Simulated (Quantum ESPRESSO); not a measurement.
# Li2O (Fm-3m): from Born charge to LO-TO splitting

How high does the longitudinal optical mode of Li2O (Fm-3m) lie, given the transverse one, the Born charge and ε∞?

Program: Quantum ESPRESSO 7.5. Level of theory: DFT LDA, scalar-relativistic, plane waves, PseudoDojo norm-conserving pseudopotentials. Results are calculated unless marked as measured.

## Step 1: The relaxed structure

It takes space group Fm-3m (No. 225, cubic). Conventional cell: a = 4.491 Å, b = 4.491 Å, c = 4.491 Å, α = 90.00°, β = 90.00°, γ = 90.00°. Li has 4 O at 1.94 Å nearest. Nearest to O lie 8 Li at 1.94 Å. Farther neighbours and most contacts between anions are not listed.

This is the cell after its relaxation at this level of theory, not the database cell from which that began.

## Step 2: What the response run gave

A linear-response run on the relaxed cell, with the response to an electric field; only its zone-centre results are used. Cutoff 92 Ry, k mesh 8×8×8.

Output:

```text
[banners, grids, parts of the stress and lines that vanish by symmetry left out]
Program PHONON v.7.5
     Reading xml data from directory:

[...]
Exchange-correlation= PW
                           (   1   4   0   0   0   0   0)
[...]
kinetic-energy cut-off    =      92.0000  Ry
     charge density cut-off    =     368.0000  Ry
     convergence threshold     =      1.0E-18
[...]
Exchange-correlation= PW
                           (   1   4   0   0   0   0   0)
[...]
q = (   0.0000000   0.0000000   0.0000000 )
     49 Sym.Ops. (with q -> -q+G )
     G cutoff =  671.4091  (  18149 G-vectors)     FFT grid: ( 40, 40, 40)
     number of k points=    29
[...]
Mode symmetry, O_h (m-3m)  point group:
[...]
Dielectric constant
[...]
End of electric fields calculation
          Dielectric constant in cartesian axis
          (       2.896851353       0.000000000       0.000000000 )
          (       0.000000000       2.896851353      -0.000000000 )
          (       0.000000000      -0.000000000       2.896851353 )
          Effective charges (d Force / dE) in cartesian axis without acoustic sum rule applied (asr)
           atom    1  Li    Mean Z*:        0.88901
      Ex  (        0.88901        0.00000        0.00000 )
      Ey  (        0.00000        0.88901       -0.00000 )
      Ez  (        0.00000       -0.00000        0.88901 )
           atom    2  Li    Mean Z*:        0.88901
      Ex  (        0.88901        0.00000        0.00000 )
      Ey  (        0.00000        0.88901       -0.00000 )
      Ez  (        0.00000       -0.00000        0.88901 )
           atom    3  O     Mean Z*:       -1.77760
      Ex  (       -1.77760        0.00000       -0.00000 )
      Ey  (        0.00000       -1.77760        0.00000 )
      Ez  (       -0.00000        0.00000       -1.77760 )
          Effective charges Sum: Mean:        0.00041
[...]
Effective charges (d Force / dE) in cartesian axis with asr applied:
           atom    1  Li    Mean Z*:        0.88887
[...]
atom    2  Li    Mean Z*:        0.88887
[...]
atom    3  O     Mean Z*:       -1.77774
[...]
Representation #   1 modes #   1   2   3
[...]
End of self-consistent calculation
     Convergence has been achieved
     Representation #   2 modes #   4   5   6
[...]
End of self-consistent calculation
     Convergence has been achieved
     Representation #   3 modes #   7   8   9
[...]
End of self-consistent calculation
     Convergence has been achieved
[...]
Dielectric constant in cartesian axis
          (       2.896851353       0.000000000       0.000000000 )
          (       0.000000000       2.896851353      -0.000000000 )
          (       0.000000000      -0.000000000       2.896851353 )
          Effective charges (d Force / dE) in cartesian axis without acoustic sum rule applied (asr)
           atom    1  Li    Mean Z*:        0.88901
      Ex  (        0.88901        0.00000        0.00000 )
      Ey  (        0.00000        0.88901       -0.00000 )
      Ez  (        0.00000       -0.00000        0.88901 )
           atom    2  Li    Mean Z*:        0.88901
      Ex  (        0.88901        0.00000        0.00000 )
      Ey  (        0.00000        0.88901       -0.00000 )
      Ez  (        0.00000       -0.00000        0.88901 )
           atom    3  O     Mean Z*:       -1.77760
      Ex  (       -1.77760        0.00000       -0.00000 )
      Ey  (        0.00000       -1.77760        0.00000 )
      Ez  (       -0.00000        0.00000       -1.77760 )
          Effective charges Sum: Mean:        0.00041
[...]
Effective charges (d Force / dE) in cartesian axis with asr applied:
           atom    1  Li    Mean Z*:        0.88887
[...]
atom    2  Li    Mean Z*:        0.88887
[...]
atom    3  O     Mean Z*:       -1.77774
[...]
q = (    0.000000000   0.000000000   0.000000000 )
[...]
freq (    1) =      -0.026221 [THz] =      -0.874630 [cm-1]
     freq (    2) =      -0.026221 [THz] =      -0.874630 [cm-1]
     freq (    3) =      -0.026221 [THz] =      -0.874630 [cm-1]
     freq (    4) =      14.421766 [THz] =     481.058332 [cm-1]
     freq (    5) =      14.421766 [THz] =     481.058332 [cm-1]
     freq (    6) =      14.421766 [THz] =     481.058332 [cm-1]
     freq (    7) =      16.873052 [THz] =     562.824440 [cm-1]
     freq (    8) =      16.873052 [THz] =     562.824440 [cm-1]
     freq (    9) =      16.873052 [THz] =     562.824440 [cm-1]
[...]
Mode symmetry, O_h (m-3m)  point group:
     freq (   1-   3) =         -0.9  [cm-1]   --> T_1u G_15  G_4- I
     freq (   4-   6) =        481.1  [cm-1]   --> T_1u G_15  G_4- I
     freq (   7-   9) =        562.8  [cm-1]   --> T_2g G_25' G_5+ R

   JOB DONE.
```

| quantity | value |
| --- | --- |
| cell volume Ω (Å³) | 22.646 |
| mass of Li (u) | 6.940 |
| mass of O (u) | 15.999 |
| Born charge of Li, raw (e) | 0.889 |
| Born charge of O, raw (e) | -1.778 |
| ε∞ | 2.897 |
| ω(TO) after the sum rule (cm⁻¹) | 481.1 |

## Step 3: The calculation

The charges must sum to zero over the cell; taking off their mean, 0.000 e, leaves Z* = -1.778 e on O. In the polar mode O moves against the two Li, so the reduced mass is μ = 16.00 × 13.88 / 29.88 = 7.432 u.

A longitudinal wave builds up a field that adds to the restoring force: ω(LO)² = ω(TO)² + 4π Z*² / (μ Ω ε∞), in Hartree atomic units. With μ = 13548 electron masses and Ω = 152.82 bohr³ the second term is 6.6213e-06 Ha², or 318943 cm⁻² (1 Ha = 219474.6 cm⁻¹).

So ω(LO) = √(231419 + 318943) = 741.9 cm⁻¹, and by the Lyddane-Sachs-Teller relation ε₀ = ε∞ (ω(LO)/ω(TO))² = 6.89.

## Step 4: Check against the program

The analysis program adds the same non-analytic term to the full matrix, here for q along (1 0 0).

Output:

```text
[banners, grids, parts of the stress and lines that vanish by symmetry left out]
[banner, memory and clock lines left out]
Program DYNMAT v.7.5

     Reading Dynamical Matrix from file g.dyn
     ...Force constants read
     ...epsilon and Z* read

     Polarizability (A^3 units)
     multiply by 0.612639 for Clausius-Mossotti correction
         3.418342    0.000000    0.000000
         0.000000    3.418342   -0.000000
         0.000000   -0.000000    3.418342

     IR activities are in (D/A)^2/amu units

# mode   [cm-1]    [THz]      IR
    1     -0.00   -0.0000    0.0000
    2     -0.00   -0.0000    0.0000
[...]
8    562.81   16.8726    0.0000
    9    741.87   22.2406    9.8104

[end of the log left out, with the tail of the file of modes that dynmat.x writes under the same name]
```

ε₀ comes from the program's run without a direction of q.

| quantity | by hand | program |
| --- | --- | --- |
| ω(LO) (cm⁻¹) | 741.9 | 741.9 |
| ε₀ | 6.89 | 6.89 |

## Step 5: What came out

| Item | Value |
| --- | --- |
| TO mode | 481.1 cm⁻¹ |
| LO mode | 741.9 cm⁻¹ |
| static dielectric constant | 6.889 |

What this shows: The LO mode of Li2O (Fm-3m) lies at 742 cm⁻¹, 261 cm⁻¹ above the TO mode; the formula meets the program within 0.1 cm⁻¹, as it must for a cubic crystal with one polar mode. ω(LO)² − ω(TO)² goes with Z*²/ε∞: an error of 5 % in ε∞ would move the LO mode by 10.3 cm⁻¹, and semilocal functionals tend to overestimate ε∞. These are harmonic values at zero temperature, at the volume of this functional, for the structure held cubic; stability elsewhere in the zone is no part of this calculation.

Wall times in the study that this comes from, which may hold more runs than are used here (LDA, Li2O, 3 atoms, k-mesh 8×8×8, cutoff 92 Ry), on shared hosts:

| program | run | hardware | runs | wall time |
| --- | --- | --- | --- | --- |
| Quantum ESPRESSO's pw.x | SCF | 4 MPI ranks of Intel Xeon 6975P-C (Granite Rapids) | 1 | 3.1 s |
| Quantum ESPRESSO's ph.x | phonons by linear response | 4 MPI ranks of Intel Xeon 6975P-C (Granite Rapids) | 1 | 33 s |
| Quantum ESPRESSO's dynmat.x | zone-centre modes, IR and Raman | 1 thread of Intel Xeon 6975P-C (Granite Rapids) | 2 | 0.62 to 0.64 s each |

Each time is that of one step. Some steps read the files of earlier runs, which need not all be listed here.

[Host names and launcher messages were left out of these logs when they were recorded.]

[Logs are printed without paths, hosts, clocks, repeated set-up lines and the standing remarks that a program may print on its own settings, such as how far it seeks lower states.]

[Hosts, paths, dates, database ids (printed as entryN), source tags and the programs' standing remarks are cut or masked in the printed files.]
